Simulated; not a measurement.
# Zn_i (4-fold void) (−1) in a 54-atom cell of ZnS (F-43m), part 2 of 2

One charge state (−1) of a self-interstitial in ZnS (F-43m), run in a cell of 54 host atoms with 1 Zn put in.

Plane-wave PAW DFT, r2SCAN; relaxation and single points of a defect supercell at fixed charge in a uniform background.

So far: Starting point; Geometry, r2SCAN.

## Step 3: Single point on the relaxed structure

Level of this step: plane-wave PAW DFT, r2SCAN; single point of a charged defect supercell on the structure relaxed with r2SCAN; PAW set soft_1.

Defect states can disperse in a cell of this size, so the energy is taken again at a 2×2×2 shifted mesh, on the relaxed structure. This run also reports how far each state near the gap is spread, and the spin density at the nuclei.

The sampling is now a 2×2×2 shifted mesh.

qm1_M1.point/input.yaml reads:

```yaml
crystal:
  checkpoint: "../qm1_M1.relax.run"
  host: checkpoint
total_charge: -1
basis:
  ecutwfc: 500
  xc_grid: 2
hamiltonian:
  xc: r2scan
  pseudopotentials: { kind: paw, paw: { folder: soft_1 } }
kpoints:
  mp_grid: { grid: [2, 2, 2], shift: [0.5, 0.5, 0.5] }
magnetization:
  spin_polarized: true
  initial_magnetization: 1
  spin_locking: { lock_magnetization: hard }
scf:
  occupations: { method: fermi_dirac, width: 0.01 }
  max_iter: 60
output:
  forces: true
  eigenvalues: true
  charged_corrections:
    epsilon: 6.09
    static_epsilon: 9.21
    defect_position: [0.083333, 0.75, 0.75]
  eigenstates: { localisation: true }
  populations: true
  efg: {}
checkpoint:
  read: "../qm1_M1.relax.run"
  write: "../qm1_M1.point.run"
  compress: false
  write_wavefunctions: false
  write_every: 100000
```

Launch:

```console
dft run input.yaml --threads 8 --pin off --max-ram 15073MiB --backend cpu --events-out ev --progress --plain --runs-dir out
```

Numbers of over 12 decimals in the logs are rounded to 6 here.

The program printed:

```text
[...]
crystal.checkpoint: the structure is that of <dir>, a `relax` run, at its step 7: its result, under r2scan at a charge of -1 e; 55 atoms read, 0 with a starting moment; crystal.structure_sha256 for this input is
[...]
Crystal: 55 atoms, lattice volume = 1057.178 Å³
Basis set: ecut = 500 eV, 26813 PW (Γ), exchange–correlation on 180×180×180 points (8 copies of the dense FFT grid, shifted against one another)
Bands: 305, of which v1, the nominal top of the filled ones, is band 250 counted from 1 (249 counted from 0)
Symmetry: 1 space group operations
[...]
k-points: 4 of 8 (time reversal used)
[...]
Stability of the state it starts from, as read at its close in the collinear treatment: not read, because the mixer in use, unlike msr1, does not test its closes by its own steps (another_mixer); its run was given moments
Starting moments: Σ|m| = 1 μB on 55 of 55 sites; this step starts from the density that it was given
[...]
SCF iter  12: F=-117615.503632 eV  HF=-117615.503632 eV  |F-HF|=1.29e-8  |Δ(HF+E_count)|=   3.82e-8  Δρ=1.07e-6 (↑1.07e-6 ↓1.06e-6)  dr2=4.38e-8  dr2_τ=4.15e-10  dr2_m=2.02e-10  M=1.000 μB ∫|m|=1.024 μB  ethr=2.00e-11  ⟨swp⟩=17.1  Hψ=14916  notcnv=0
SCF 1 converged in 12 iterations: F = -117615.503632 eV  dr2 = 4.38e-8
[...]
this state was not tested for a lower state beside it, because the mixer in use, unlike msr1, does not test its closes by its own steps (another_mixer; see scf.mixing.algorithm and scf.lower_state_search)
SCF converged after 12 iterations
Magnetization: 1.0000 μB (250.0000 up, 249.0000 down)
Absolute magnetization: 1.0397 μB (∫|ρ↑−ρ↓|, with the PAW one-centre terms)
[...]
Per-site moments (μB) at R_I (Å): [(0.00537116, 0.953369), (0.00741439, 0.958750), (0.00403003, 0.944793), [... 52 left out ...]
Free energy (F): -117615.503632 eV
[...]
Internal energy: -117615.498644 eV  (E = F + TS)
E sigma→0 (E₀):  -117615.501138 eV
Entropy (-TS):   -0.004988 eV (-0.091 meV/atom)
Fermi energy:    9.297576 (↑ 9.577200, ↓ 8.564675) eV
[...]
--- Forces (eV/Å), atoms counted from 1 ---
  atom   1  Zn    -0.00283553    -0.02365614    -0.02158365
  atom   2  S     -0.03459183    -0.05316261    -0.05389900
  [... 2 atoms left out ...]
  atom   5  Zn    -0.04009154     0.08486205    -0.04018725
  [... 4 atoms left out ...]
  atom  10  S     -0.18526878    -0.07751575    -0.07705204
  [... 1 atom left out ...]
  atom  12  S     -0.03313269     0.27884180    -0.03181581
  atom  13  Zn    -0.04189734    -0.04178496     0.08428252
  [... 2 atoms left out ...]
  atom  16  S     -0.03428184    -0.03210106     0.27656595
  atom  17  Zn     0.06621864     0.06618189     0.06470605
  [... 17 atoms left out ...]
  atom  35  Zn     0.08533986    -0.04133370    -0.04189287
  [... 16 atoms left out ...]
  atom  52  S     -0.07921008    -0.18912785    -0.07989190
  [... 1 atom left out ...]
  atom  54  S      0.27713807    -0.03230969    -0.03450462
  atom  55  Zn     0.02878884     0.03400305     0.03080318
  max |Σ_I F_I| component: 6.21e-4 eV/Å
--- PAW observables at the nuclei: V_zz in 10²¹ V/m², potentials from the cell's mean, atoms counted from 1 ---
  [... 8 lines on atoms farther from the defect left out ...]
  atom   5  Zn V_zz =    -5.079925   η = 0.7178   by run symmetry: allowed
            electrostatic potential = -3942.516254 V   contact ρ = 169881.385900 e/Å³   contact ρ_s (e/Å³): all electrons +2.518896, valence +2.545377
  [... 8 lines on atoms farther from the defect left out ...]
  atom  10  S  V_zz =    -2.327736   η = 0.3242   by run symmetry: allowed
[...]
atom  12  S  V_zz =    -0.847757   η = 0.8505   by run symmetry: allowed
[...]
atom  13  Zn V_zz =    -5.054326   η = 0.7218   by run symmetry: allowed
[...]
atom  16  S  V_zz =    -0.854884   η = 0.8745   by run symmetry: allowed
[...]
atom  17  Zn V_zz =    -6.031137   η = 0.0137   by run symmetry: allowed
[...]
atom  35  Zn V_zz =    -5.028847   η = 0.7275   by run symmetry: allowed
[...]
atom  52  S  V_zz =    -2.347370   η = 0.3517   by run symmetry: allowed
[...]
atom  54  S  V_zz =    -0.867725   η = 0.9083   by run symmetry: allowed
[...]
atom  55  Zn V_zz =    -2.199706   η = 0.0236   by run symmetry: allowed
[...]
--- Charged-cell corrections in eV (Makov–Payne, q = -1.000 e, ε = 6.090 of the electrons, 9.210 with the ions) ---
[...]
E_corr1          = +0.335193  (monopole, q²α_M/2εL)
  F Makov-Payne    = n/a  (the rows are of the electrons' constant alone; dft place-levels tells what screens the charge)
[...]
--- Band table (eV; the first three rows and the last of 8) ---
[...]
[... further k-points left out ...]
--- Löwdin populations: 55 sites ---
  site symbol       q [e]    m [muB]
     0     Zn     10.6896     0.0155
     1      S      7.1390     0.0083
  [... 2 atoms left out ...]
     4     Zn     10.7431     0.0401
  [... 4 atoms left out ...]
     9      S      7.1493     0.0163
  [... 1 atom left out ...]
    11      S      7.1558     0.0167
    12     Zn     10.7427     0.0397
  [... 2 atoms left out ...]
    15      S      7.1561     0.0168
    16     Zn     10.8032     0.0517
  [... 17 atoms left out ...]
    34     Zn     10.7425     0.0395
  [... 16 atoms left out ...]
    51      S      7.1496     0.0164
  [... 1 atom left out ...]
    53      S      7.1564     0.0168
    54     Zn     11.5661     0.0157
  spilling = 0.011508 (of n_electrons = 499.000000)
```

Elapsed: 3.2 min, on 8 threads of Arm Neoverse V2, shared host; peak memory 13 GiB; 23 min of CPU time.

Under r2SCAN at a 2×2×2 shifted mesh the largest force component on this structure is 0.28 eV/Å, so it isn't at rest in these settings.

From eigenstates.tsv, first k-point; energies on the run's zero. The participation number counts the atoms that a state is spread over, of 55; bands count from 0.

| spin | band | energy (eV) | occupation | participation | largest share on | share |
| --- | --- | --- | --- | --- | --- | --- |
| down | 243 | 5.187 | 1.00 | 46.3 | S46 | 0.04 |
| down | 244 | 5.317 | 1.00 | 38.6 | S10 | 0.06 |
| down | 245 | 5.319 | 1.00 | 38.6 | S52 | 0.06 |
| down | 246 | 5.720 | 1.00 | 39.4 | S10 | 0.05 |
| down | 247 | 5.720 | 1.00 | 39.4 | S52 | 0.05 |
| down | 248 | 7.821 | 1.00 | 9.1 | Zn55 | 0.29 |
| down | 249 | 9.025 | 0.00 | 52.1 | Zn55 | 0.03 |
| down | 250 | 9.422 | 0.00 | 36.1 | Zn17 | 0.07 |
| down | 251 | 9.749 | 0.00 | 25.5 | Zn5 | 0.11 |
| down | 252 | 9.750 | 0.00 | 25.6 | Zn35 | 0.10 |
| down | 253 | 9.754 | 0.00 | 47.3 | Zn11 | 0.04 |
| up | 245 | 5.307 | 1.00 | 38.8 | S52 | 0.06 |
| up | 246 | 5.709 | 1.00 | 39.5 | S10 | 0.05 |
| up | 247 | 5.710 | 1.00 | 39.5 | S52 | 0.05 |
| up | 248 | 7.751 | 1.00 | 9.2 | Zn55 | 0.28 |
| up | 249 | 8.976 | 1.00 | 51.4 | Zn55 | 0.03 |
| up | 250 | 9.342 | 1.00 | 35.0 | Zn17 | 0.08 |
| up | 251 | 9.687 | 0.00 | 24.0 | Zn5 | 0.11 |
| up | 252 | 9.688 | 0.00 | 24.0 | Zn35 | 0.10 |
| up | 253 | 9.712 | 0.00 | 46.9 | Zn11 | 0.04 |
| up | 254 | 9.877 | 0.00 | 37.3 | Zn5 | 0.06 |
| up | 255 | 9.951 | 0.00 | 50.3 | Zn35 | 0.03 |

Löwdin populations of the atoms near the centre, and their excess over far atoms of the same element, which can also hold differences between inequivalent host sites (the log counts sites from 0):

| atom | distance from the centre (Å) | electrons | excess |
| --- | --- | --- | --- |
| Zn55 | 0.22 | 11.566 | 0.879 |
| Zn17 | 2.16 | 10.803 | 0.116 |
| Zn35 | 2.52 | 10.742 | 0.055 |
| Zn13 | 2.53 | 10.743 | 0.056 |
| Zn5 | 2.53 | 10.743 | 0.056 |
| S16 | 2.74 | 7.156 | 0.017 |
| S54 | 2.75 | 7.156 | 0.017 |
| S12 | 2.75 | 7.156 | 0.017 |

The atoms' spheres hold 0.45 of the 1 μB, none over 0.02 μB.

Isotropic hyperfine couplings from the contact spin densities (Fermi contact term with core polarisation, no dipolar part), the largest:

| atom | isotope | distance from the centre (Å) | contact spin density (e/Å³) | A (MHz) |
| --- | --- | --- | --- | --- |
| Zn17 | 67Zn | 2.16 | 3.00 | 124.7 |
| Zn5 | 67Zn | 2.53 | 2.52 | 104.6 |
| Zn13 | 67Zn | 2.53 | 2.50 | 103.7 |
| Zn35 | 67Zn | 2.52 | 2.48 | 103.1 |
| S54 | 33S | 2.75 | 1.29 | 65.5 |
| S16 | 33S | 2.74 | 1.28 | 65.2 |
| S12 | 33S | 2.75 | 1.27 | 64.8 |
| Zn37 | 67Zn | 4.50 | 1.38 | 57.1 |
| Zn21 | 67Zn | 4.50 | 1.37 | 56.9 |
| Zn25 | 67Zn | 4.50 | 1.36 | 56.6 |

From the caveats of place-levels on the r2SCAN run of this state at a 2×2×2 shifted mesh, each cut to its opening words:

- charge −1 (1 μB): it parts from the run at its places by a charge that spreads by about 2.8 Å along one vector (1.6 Å or more is wide), by its potential at epsilon 6.09, taken [...]
- charge −1 (1 μB): a band-filling correction moves a carrier to the host's band edge, which changes its energy by -1.096 eV
- charge −1 (1 μB): its alignment with the host at atomic sites is doubtful: the mean over the far sites moves by -0.0672 eV from their farther parts to their nearer, more than [...]
- charge −1 (1 μB): its moments are held at its close (magnetization.spin_locking), by a field of 0.276 eV a Bohr magneton, and its energy and levels are of the state that this [...]
- charge −1 (1 μB): flagged: stability check not made

## Step 4: What came out

```yaml
charge: −1
total_moment: 1.00 μB, locked in the input
energy_gained_in_the_first_finished_relaxation_of_this_state_as_set_up: 1.20 eV, from the start as set up
largest_displacement_from_the_places_given_at_the_start: 0.22 Å
neighbours_of_zn55: Zn 2.38, Zn 2.47, Zn 2.47, Zn 2.47, S 2.62, S 2.63, S 2.63 Å
states_at_the_filling_edge: filled in part
```

**Reading.** At charge −1 the cell relaxes by 1.20 eV from its start (a figure that depends in part on that start) in its first finished relaxation; after the last one (r2SCAN) atoms stand up to 0.22 Å from the places given at the start. place-levels (r2SCAN) holds charge −1 at 1 μB, and puts (0/−1) at 2.70 eV (with band filling) above the valence top, with a gap of 2.70 eV. The energy fell by 1.195 eV from the randomly displaced start; against the sites as typed, Zn55 ends farthest off, by 0.22 Å, once the mean shift is taken out. Against a neutral run at the same places, place-levels reads the difference in charge as wide (2.79 Å where it is widest against the cell, wide from 1.62 Å); the carrier so read can be that of either run. Under r2SCAN at a 2×2×2 shifted mesh, some levels at the filling edge are filled in part, under a smearing of 0.01 eV. Under r2SCAN at a 2×2×2 shifted mesh, the place-levels run that reads this state adds a band-filling term of -1.10 eV, which it does where it finds carriers beyond a band edge of the host. Under r2SCAN the spin or a carrier reads as spread out; as far as it is, those hyperfine couplings shrink as the cell grows and aren't those of a centre alone. Keep in mind: r2SCAN makes the gap too small and tends to spread out bound carriers; force components of up to 0.28 eV/Å remain in a run at the final settings.

[Logs are printed without paths, hosts, clocks, repeated set-up lines and the standing remarks that a program may print on its own settings, such as how far it seeks lower states.]

[Hosts, paths, dates, database ids (printed as entryN), source tags and the programs' standing remarks are cut or masked in the printed files.]

[A defect's name tells the site on which it was built; relaxed atoms can leave that site.]

[For some hosts the program warned that the k-mesh of the response run may be too coarse for force constants and the static dielectric constant; such warnings are not shown here.]
